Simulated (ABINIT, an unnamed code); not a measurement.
# BaZnBO3F (P-6): G0W0 on several meshes in ABINIT

Aim: the GW shift of BaZnBO3F (P-6) against the k mesh.

Program: ABINIT 10.8.3. Level of theory: LDA and many-body steps on it, plane waves. Results are calculated unless marked as measured.

**1. Set-up**

It takes space group P-6 (No. 174, hexagonal). Conventional cell: a = 5.066 Å, b = 5.066 Å, c = 4.280 Å, α = 90.00°, β = 90.00°, γ = 120.00°. Nearest to Ba lie 6 O at 2.80 Å and 3 F at 2.92 Å. Nearest to Zn lie 3 O at 1.94 Å and 2 F at 2.14 Å. Nearest to B lie 3 O at 1.37 Å. Nearest to O lie 1 B at 1.37 Å and 1 Zn at 1.94 Å and 2 Ba at 2.80 Å. Nearest to F lie 2 Zn at 2.14 Å and 3 Ba at 2.92 Å. Farther neighbours and most contacts between anions are not listed.

Coordinates:

```cif
data_structure
_symmetry_space_group_name_H-M 'P-6'
_symmetry_Int_Tables_number 174
_cell_length_a 5.0658
_cell_length_b 5.0658
_cell_length_c 4.2800
_cell_angle_alpha 90.000
_cell_angle_beta 90.000
_cell_angle_gamma 120.000
_cell_volume 95.12
loop_
_atom_site_label
_atom_site_type_symbol
_atom_site_symmetry_multiplicity
_atom_site_Wyckoff_symbol
_atom_site_fract_x
_atom_site_fract_y
_atom_site_fract_z
_atom_site_occupancy
Ba1 Ba 1 a 0.00000 0.00000 0.00000 1
Zn1 Zn 1 d 0.33333 0.66667 0.50000 1
B1 B 1 f 0.66667 0.33333 0.50000 1
O1 O 3 k 0.38620 0.31300 0.50000 1
F1 F 1 c 0.33333 0.66667 0.00000 1
```

The cell and positions come from the Crystallography Open Database and are kept as given unless a step says otherwise. Spin-orbit coupling is left out unless a step names it.

**2. Empty states on the mesh, 3×3×2 mesh, 201 bands**

This step: ABINIT 10.8.3; DFT, LDA, plane waves, norm-conserving pseudopotentials.

The sums over transitions need many empty states on a uniform mesh; this step solves for them.

The input, run.abi:

```
acell 3*1.0 Angstrom
rprim 
  5.065789999979 0.000000000005 0.000000000000
  -2.532894999994 4.387102830216 0.000000000000
  0.000000000000 0.000000000000 4.279990000000
ntypat 5
znucl 56 30 5 8 9
natom 7
typat 1 2 3 4 4 4 5
xred 
  0.000000000000 0.000000000000 0.000000000000
  0.333333333333 0.666666666667 0.500000000000
  0.666666666667 0.333333333333 0.500000000000
  0.386200000000 0.313000000000 0.500000000000
  0.926800000000 0.613800000000 0.500000000000
  0.687000000000 0.073200000000 0.500000000000
  0.333333333333 0.666666666667 0.000000000000
pp_dirpath "pseudos"
pseudos "Ba.upf, Zn.upf, B.upf, O.upf, F.upf"
ecut 36
ngkpt 3 3 2
nshiftk 1
shiftk 0 0 0
kptopt 1
chksymbreak 0
iscf -2
irdden 1
istwfk *1
nband 201
nbdbuf 18
tolwfr 1e-09
nstep 60
prtvol 0
indata_prefix "in"
outdata_prefix "out"
tmpdata_prefix "tmp"
```

Run with:

```console
$ OMP_NUM_THREADS=1 mpirun -n 4 abinit run.abi > log
```

Numbers of over 12 decimals in the logs are rounded to 6 here.

Output:

```text
.Version 10.8.3 of ABINIT. v10.8.2 released Aug 2026.

 Symmetries : space group P-6 (#174); Bravais hP (primitive hexag.)
[... echo of the input left out ...]
== DATASET  1 ==================================================================
-   mpi_nproc: 4, omp_nthreads: 1 (-1 if OMP is not activated)

--- !DatasetInfo
iteration_state: {dtset: 1, }
dimensions: {natom: 7, nkpt: 6, mband: 201, nsppol: 1, nspinor: 1, nspden: 1, mpw: 6682, }
cutoff_energies: {ecut:  36.0, pawecutdg:  -1.0, }
[...]
2.87075    2.88273    2.88273    2.89557    2.89557    2.91056    2.92021    2.92021
   2.92681    2.92681    2.98329    2.98331    2.99979    3.02264    3.02441    3.03170
   3.04218
 prteigrs : prtvol=0 or 1, do not print more k-points.

== END DATASET(S) ==============================================================
================================================================================

 -outvars: echo values of variables after computation  --------
            nband         201
             nkpt           6
          spgroup         174
 [... the other variables as echoed above ...]

 Calculation completed.
```

It took 2.1 min on 4 MPI ranks of Arm Neoverse V1, shared host; peak memory 0.46 GiB.

Numbers from this step:

- gap: 3.590 eV
- k of the valence top: 0.3333, 0.3333, 0
- k of the conduction bottom: 0, 0, 0
- least direct gap: 4.188 eV
- k points computed: 6
- lowest point of the top converged band, above the valence top: 72.0715 eV

On this mesh the gap is 3.590 eV.

The density comes from a self-consistent run that is not shown.

**3. Screening, 3×3×2 mesh, 92 bands, screening to 114.3 eV**

The RPA dielectric matrix is built and inverted for each q.

This step: RPA screening on LDA, plane waves, norm-conserving pseudopotentials.

Edit run.abi of step 2 so:

```diff
@@ -25,10 +25,11 @@
 chksymbreak 0
-iscf -2
-irdden 1
 istwfk *1
-nband 201
-nbdbuf 18
-tolwfr 1e-09
-nstep 60
-prtvol 0
+occopt 1
+irdwfk 1
+optdriver 3
+nband 92
+ecuteps 4.2
+inclvkb 2
+awtr 1
+symchi 1
 indata_prefix "in"
```

Output:

```text
.Version 10.8.3 of ABINIT. v10.8.2 released Aug 2026.

 Symmetries : space group P-6 (#174); Bravais hP (primitive hexag.)
[... echo of the input left out ...]
== DATASET  1 ==================================================================
-   mpi_nproc: 4, omp_nthreads: 1 (-1 if OMP is not activated)

--- !DatasetInfo
iteration_state: {dtset: 1, }
dimensions: {natom: 7, nkpt: 6, mband: 92, nsppol: 1, nspinor: 1, nspden: 1, mpw: 6682, }
cutoff_energies: {ecut:  36.0, pawecutdg:  -1.0, }
electrons: {nelect:   5.80000000E+01, charge:   0.00000000E+00, occopt:   1.00000000E+00, tsmear:   1.00000000E-02, }

 SCREENING: Calculation of the susceptibility and dielectric matrices

 Based on a program developped by R.W. Godby, V. Olevano, G. Onida, and L. Reining.
 Incorporated in ABINIT by V. Olevano, G.-M. Rignanese, and M. Torrent.
.Using double precision arithmetic ; gwpc =  8

[... cell and pseudopotentials left out ...]
--------------------------------------------------------------------------------

 ==== K-mesh for the wavefunctions ====
 Number of points in the irreducible wedge :     6
[... list of points left out ...]
 Together with  6 symmetry operations and time-reversal symmetry
 yields    18 points in the full Brillouin Zone.

 ==== Q-mesh for the screening function ====
 Number of points in the irreducible wedge :     6
[... list of points left out ...]
 Together with  6 symmetry operations and time-reversal symmetry
 yields    18 points in the full Brillouin Zone.

 setmesh: FFT mesh size selected  =    30x   30x   30
          total number of points  =        27000

 vcoul_init : cutoff-mode = AUXILIARY_FUNCTION
 q-points for optical limit:   1
     1)      0.000010    0.000020    0.000030

- screening: taking advantage of time-reversal symmetry
- Maximum band index for partially occupied states nbvw = 29
- Remaining bands to be divided among processors   nbcw = 63
- Number of bands treated by each node ~15

 Number of electrons calculated from density =   58.0000; Expected =   58.0000
 average of density, n =  0.090357
 r_s =    1.3824
 omega_plasma =   28.9960 [eV]

 calculating chi0 at frequencies [eV] :
  1    0.000000E+00    0.000000E+00
  2    0.000000E+00    2.899596E+01

--------------------------------------------------------------------------------
  q-point number  1        q = ( 0.000000, 0.000000, 0.000000) [r.l.u.]
--------------------------------------------------------------------------------
[... chi0 elements left out ...]
 For q-point:  0.000010 0.000020 0.000030
  dielectric constant =   2.9049
  dielectric constant without local fields =   3.1869

  Average fulfillment of the sum rule on Im[epsilon] for q-point    1 :     35.57  [%]
[... wings left out ...]
  q-point number  2        q = ( 0.333333, 0.000000, 0.000000) [r.l.u.]
--------------------------------------------------------------------------------
[... chi0 elements left out ...]
  Average fulfillment of the sum rule on Im[epsilon] for q-point    2 :     44.36  [%]

 [... 4 further q-points ...]
```

Run time: 37 s. Hardware: 4 MPI ranks; peak memory 1 GiB; 2.4 min of CPU time.

This step gave:

```yaml
eps_infinity_with_local_fields_on_this_mesh_along_the_program_s_q_direction: 2.905
the_same_without_local_fields: 3.187
plasma_frequency: 29.00 eV
plane_waves_in_the_screening_matrix: 277
```

Local fields lower ε∞ by 9 %. On a Γ-centred mesh this coarse the value itself is usually too large, while a short band sum pulls it down.

**4. 3×3×2**

The self-energy is evaluated for the states that the input lists, and the levels follow from it, in one-shot runs by the linearised quasiparticle equation.

This step: G0W0 on LDA, plane waves, norm-conserving pseudopotentials.

Edit run.abi of step 3 so:

```diff
@@ -28,8 +28,17 @@
 irdwfk 1
-optdriver 3
+optdriver 4
 nband 92
+gwcalctyp 0
+ecutsigx 36
+symsigma 1
+nkptgw 2
+kptgw 
+  0.3333333333 0.3333333333 0.0000000000
+  0.0000000000 0.0000000000 0.0000000000
+bdgw 
+  28 31
+  28 31
 ecuteps 4.2
-inclvkb 2
-awtr 1
-symchi 1
+irdscr 1
+ppmodel 1
 indata_prefix "in"
```

Output:

```text
.Version 10.8.3 of ABINIT. v10.8.2 released Aug 2026.

 Symmetries : space group P-6 (#174); Bravais hP (primitive hexag.)
[... echo of the input left out ...]
== DATASET  1 ==================================================================
-   mpi_nproc: 4, omp_nthreads: 1 (-1 if OMP is not activated)

--- !DatasetInfo
iteration_state: {dtset: 1, }
dimensions: {natom: 7, nkpt: 6, mband: 92, nsppol: 1, nspinor: 1, nspden: 1, mpw: 6682, }
cutoff_energies: {ecut:  36.0, pawecutdg:  -1.0, }
electrons: {nelect:   5.80000000E+01, charge:   0.00000000E+00, occopt:   1.00000000E+00, tsmear:   1.00000000E-02, }

 SIGMA: Calculation of the GW corrections

 Based on a program developped by R.W. Godby, V. Olevano, G. Onida, and L. Reining.
 Incorporated in ABINIT by V. Olevano, G.-M. Rignanese, and M. Torrent.
.Using double precision arithmetic ; gwpc =  8

[... cell and pseudopotentials left out ...]
--------------------------------------------------------------------------------

 ==== K-mesh for the wavefunctions ====
 Number of points in the irreducible wedge :     6
[... list of points left out ...]
 Together with  6 symmetry operations and time-reversal symmetry
 yields    18 points in the full Brillouin Zone.

 ==== Q-mesh for screening function ====
 Number of points in the irreducible wedge :     6
[... list of points left out ...]
 Together with  6 symmetry operations and time-reversal symmetry
 yields    18 points in the full Brillouin Zone.

 vcoul_init : cutoff-mode = AUXILIARY_FUNCTION
 q-points for optical limit:   1
     1)      0.000010    0.000020    0.000030
 setmesh: FFT mesh size selected  =    45x   45x   45
          total number of points  =        91125

 Number of electrons calculated from density =   58.0000; Expected =   58.0000
 average of density, n =  0.090357
 r_s =    1.3824
 omega_plasma =   28.9960 [eV]

 === KS Band Gaps ===
  >>>> For spin  1
   Minimum direct gap =   4.1880 [eV], located at k-point      :   0.0000  0.0000  0.0000
   Fundamental gap    =   3.5898 [eV], Top of valence bands at :   0.3333  0.3333  0.0000
                                       Bottom of conduction at :   0.0000  0.0000  0.0000
 SIGMA fundamental parameters:
 PLASMON POLE MODEL  1
 number of plane-waves for SigmaX                 6591
 number of plane-waves for SigmaC and W            277
 number of plane-waves for wavefunctions          6591
 number of bands                                    92
 number of independent spin polarizations            1
 number of spinorial components                      1
 number of k-points in IBZ                           6
 number of q-points in IBZ                           6
 number of symmetry operations                       6
 number of k-points in BZ                           18
 number of q-points in BZ                           18
 number of frequencies for dSigma/dE                 9
 frequency step for dSigma/dE [eV]                0.25
 number of omega for Sigma on real axis              0
 max omega for Sigma on real axis  [eV]           0.00
 zcut for avoiding poles [eV]                     0.10

 EPSILON^-1 parameters (SCR file):
 dimension of the eps^-1 matrix on file            277
 dimension of the eps^-1 matrix used               277
 number of plane-waves for wavefunctions          6591
 number of bands                                    92
 number of q-points in IBZ                           6
 number of frequencies                               2
 number of real frequencies                          1
 number of imag frequencies                          1

 matrix elements of self-energy operator (all in [eV])

 Perturbative Calculation

--- !SelfEnergy_ee
iteration_state: {dtset: 1, }
kpoint     : [   0.333,    0.333,    0.000, ]
spin       : 1
KS_gap     :    4.922
QP_gap     :    7.074
Delta_QP_KS:    2.152
data: !SigmaeeData |
     Band     E0 <VxcDFT>   SigX SigC(E0)      Z dSigC/dE  Sig(E)    E-E0       E
       28   2.445 -20.036 -25.537   4.570   0.800  -0.250 -20.781  -0.745   1.700
       29   3.150 -21.208 -26.908   4.813   0.800  -0.250 -21.917  -0.709   2.441
       30   8.072  -9.004  -4.268  -3.083   0.873  -0.146  -7.561   1.443   9.515
       31   9.334 -15.305  -9.763  -2.892   0.844  -0.184 -13.067   2.238  11.572

--- !SelfEnergy_ee
iteration_state: {dtset: 1, }
kpoint     : [   0.000,    0.000,    0.000, ]
spin       : 1
KS_gap     :    4.188
QP_gap     :    6.504
Delta_QP_KS:    2.316
data: !SigmaeeData |
     Band     E0 <VxcDFT>   SigX SigC(E0)      Z dSigC/dE  Sig(E)    E-E0       E
       28   2.552 -21.988 -27.907   4.864   0.803  -0.246 -22.835  -0.847   1.705
       29   2.552 -21.988 -27.907   4.864   0.803  -0.246 -22.835  -0.847   1.705
       30   6.740 -10.839  -6.266  -2.874   0.865  -0.156  -9.369   1.470   8.209
       31   9.153 -12.244  -6.864  -3.121   0.859  -0.165 -10.305   1.939  11.092

== END DATASET(S) ==============================================================
================================================================================

 -outvars: echo values of variables after computation  --------
           etotal      0.0000000000E+00
            nband          92
             nkpt           6
          spgroup         174
 [... the other variables as echoed above ...]

 Calculation completed.
```

Run time: 11 s. Hardware: 4 MPI ranks; peak memory 0.82 GiB; 43 s of CPU time.

This step gave:

```
G0W0 gap on the points computed              : 5.768 eV
starting gap on the mesh                     : 3.590 eV
k of the valence top                         : 0.3333, 0.3333, 0
k of the conduction bottom                   : 0, 0, 0
Z at the valence top                         : 0.8
Z at the conduction bottom                   : 0.865
least direct G0W0 gap on the computed points : 6.504 eV
```

The gap on the mesh goes from 3.59 eV to 5.77 eV, a correction of +2.18 eV.

**5. Empty states on the mesh, 3×3×4 mesh, 100 bands**

This step: DFT, LDA, plane waves, norm-conserving pseudopotentials.

Edit run.abi of step 4 so:

```diff
@@ -20,3 +20,3 @@
 ecut 36
-ngkpt 3 3 2
+ngkpt 3 3 4
 nshiftk 1
@@ -25,20 +25,10 @@
 chksymbreak 0
+iscf -2
+irdden 1
 istwfk *1
-occopt 1
-irdwfk 1
-optdriver 4
-nband 92
-gwcalctyp 0
-ecutsigx 36
-symsigma 1
-nkptgw 2
-kptgw 
-  0.3333333333 0.3333333333 0.0000000000
-  0.0000000000 0.0000000000 0.0000000000
-bdgw 
-  28 31
-  28 31
-ecuteps 4.2
-irdscr 1
-ppmodel 1
+nband 100
+nbdbuf 8
+tolwfr 1e-09
+nstep 60
+prtvol 0
 indata_prefix "in"
```

Output:

```text
.Version 10.8.3 of ABINIT. v10.8.2 released Aug 2026.

 Symmetries : space group P-6 (#174); Bravais hP (primitive hexag.)
[... echo of the input left out ...]
== DATASET  1 ==================================================================
-   mpi_nproc: 4, omp_nthreads: 1 (-1 if OMP is not activated)

--- !DatasetInfo
iteration_state: {dtset: 1, }
dimensions: {natom: 7, nkpt: 9, mband: 100, nsppol: 1, nspinor: 1, nspden: 1, mpw: 6682, }
cutoff_energies: {ecut:  36.0, pawecutdg:  -1.0, }
[...]
1.36800    1.36800    1.37771    1.37997    1.37997    1.44676    1.44676    1.47238
   1.51300    1.57163    1.57857    1.57857    1.59226    1.63029    1.63029    1.65436
   1.66444    1.66445    1.67257    1.67258
 prteigrs : prtvol=0 or 1, do not print more k-points.

== END DATASET(S) ==============================================================
================================================================================

 -outvars: echo values of variables after computation  --------
            nband         100
             nkpt           9
          spgroup         174
 [... the other variables as echoed above ...]

 Calculation completed.
```

Wall time 70 s (4 MPI ranks); peak memory 0.39 GiB.

Numbers from this step:

- gap: 3.590 eV
- k of the valence top: 0.3333, 0.3333, 0
- k of the conduction bottom: 0, 0, 0
- least direct gap: 4.188 eV
- k points computed: 9
- lowest point of the top converged band, above the valence top: 38.59 eV

On this mesh the gap is 3.590 eV.

**6. Screening, 3×3×4 mesh, 92 bands, screening to 114.3 eV**

This step: RPA screening on LDA, plane waves, norm-conserving pseudopotentials.

Edit run.abi of step 5 so:

```diff
@@ -25,10 +25,11 @@
 chksymbreak 0
-iscf -2
-irdden 1
 istwfk *1
-nband 100
-nbdbuf 8
-tolwfr 1e-09
-nstep 60
-prtvol 0
+occopt 1
+irdwfk 1
+optdriver 3
+nband 92
+ecuteps 4.2
+inclvkb 2
+awtr 1
+symchi 1
 indata_prefix "in"
```

Output:

```text
.Version 10.8.3 of ABINIT. v10.8.2 released Aug 2026.

 Symmetries : space group P-6 (#174); Bravais hP (primitive hexag.)
[... echo of the input left out ...]
== DATASET  1 ==================================================================
-   mpi_nproc: 4, omp_nthreads: 1 (-1 if OMP is not activated)

--- !DatasetInfo
iteration_state: {dtset: 1, }
dimensions: {natom: 7, nkpt: 9, mband: 92, nsppol: 1, nspinor: 1, nspden: 1, mpw: 6682, }
cutoff_energies: {ecut:  36.0, pawecutdg:  -1.0, }
electrons: {nelect:   5.80000000E+01, charge:   0.00000000E+00, occopt:   1.00000000E+00, tsmear:   1.00000000E-02, }

 SCREENING: Calculation of the susceptibility and dielectric matrices

 Based on a program developped by R.W. Godby, V. Olevano, G. Onida, and L. Reining.
 Incorporated in ABINIT by V. Olevano, G.-M. Rignanese, and M. Torrent.
.Using double precision arithmetic ; gwpc =  8

[... cell and pseudopotentials left out ...]
--------------------------------------------------------------------------------

 ==== K-mesh for the wavefunctions ====
 Number of points in the irreducible wedge :     9
[... list of points left out ...]
 Together with  6 symmetry operations and time-reversal symmetry
 yields    36 points in the full Brillouin Zone.

 ==== Q-mesh for the screening function ====
 Number of points in the irreducible wedge :     9
[... list of points left out ...]
 Together with  6 symmetry operations and time-reversal symmetry
 yields    36 points in the full Brillouin Zone.

 setmesh: FFT mesh size selected  =    30x   30x   30
          total number of points  =        27000

 vcoul_init : cutoff-mode = AUXILIARY_FUNCTION
 q-points for optical limit:   1
     1)      0.000010    0.000020    0.000030

- screening: taking advantage of time-reversal symmetry
- Maximum band index for partially occupied states nbvw = 29
- Remaining bands to be divided among processors   nbcw = 63
- Number of bands treated by each node ~15

 Number of electrons calculated from density =   58.0000; Expected =   58.0000
 average of density, n =  0.090357
 r_s =    1.3824
 omega_plasma =   28.9960 [eV]

 calculating chi0 at frequencies [eV] :
  1    0.000000E+00    0.000000E+00
  2    0.000000E+00    2.899596E+01

--------------------------------------------------------------------------------
  q-point number  1        q = ( 0.000000, 0.000000, 0.000000) [r.l.u.]
--------------------------------------------------------------------------------
[... chi0 elements left out ...]
 For q-point:  0.000010 0.000020 0.000030
  dielectric constant =   2.9224
  dielectric constant without local fields =   3.2052

  Average fulfillment of the sum rule on Im[epsilon] for q-point    1 :     35.64  [%]
[... wings left out ...]
  q-point number  2        q = ( 0.333333, 0.000000, 0.000000) [r.l.u.]
--------------------------------------------------------------------------------
[... chi0 elements left out ...]
  Average fulfillment of the sum rule on Im[epsilon] for q-point    2 :     44.41  [%]

 [... 7 further q-points ...]
```

The job ended after 75 s (4 MPI ranks; peak memory 1.2 GiB; 5 min of CPU time).

This step gave:

- ε∞ with local fields, on this mesh, along the program's q direction: 2.922
- the same without local fields: 3.205
- plasma frequency: 29.00 eV
- plane waves in the screening matrix: 277

(Continued in part 2 of 2.)

[Paths, hosts, dates, memory and timing lines, banners, echoed tables and standing remarks are left out of the program output.]

[Logs are printed without paths, hosts, clocks, repeated set-up lines and the standing remarks that a program may print on its own settings, such as how far it seeks lower states.]

[Runs of the session that timed out or met a known fault of the program may be left out.]

[Hosts, paths, dates, database ids (printed as entryN), source tags and the programs' standing remarks are cut or masked in the printed files.]

[G0W0 gaps are taken among the corrected bands and points alone; a level outside them can change the order at an edge.]

[Where the unnamed code stands beside ABINIT at settings called matched, ABINIT's density can come from a denser mesh and the files from another edition; pairs whose starting gaps differed by over 0.03 eV were left out, so agreement reads better than it is.]
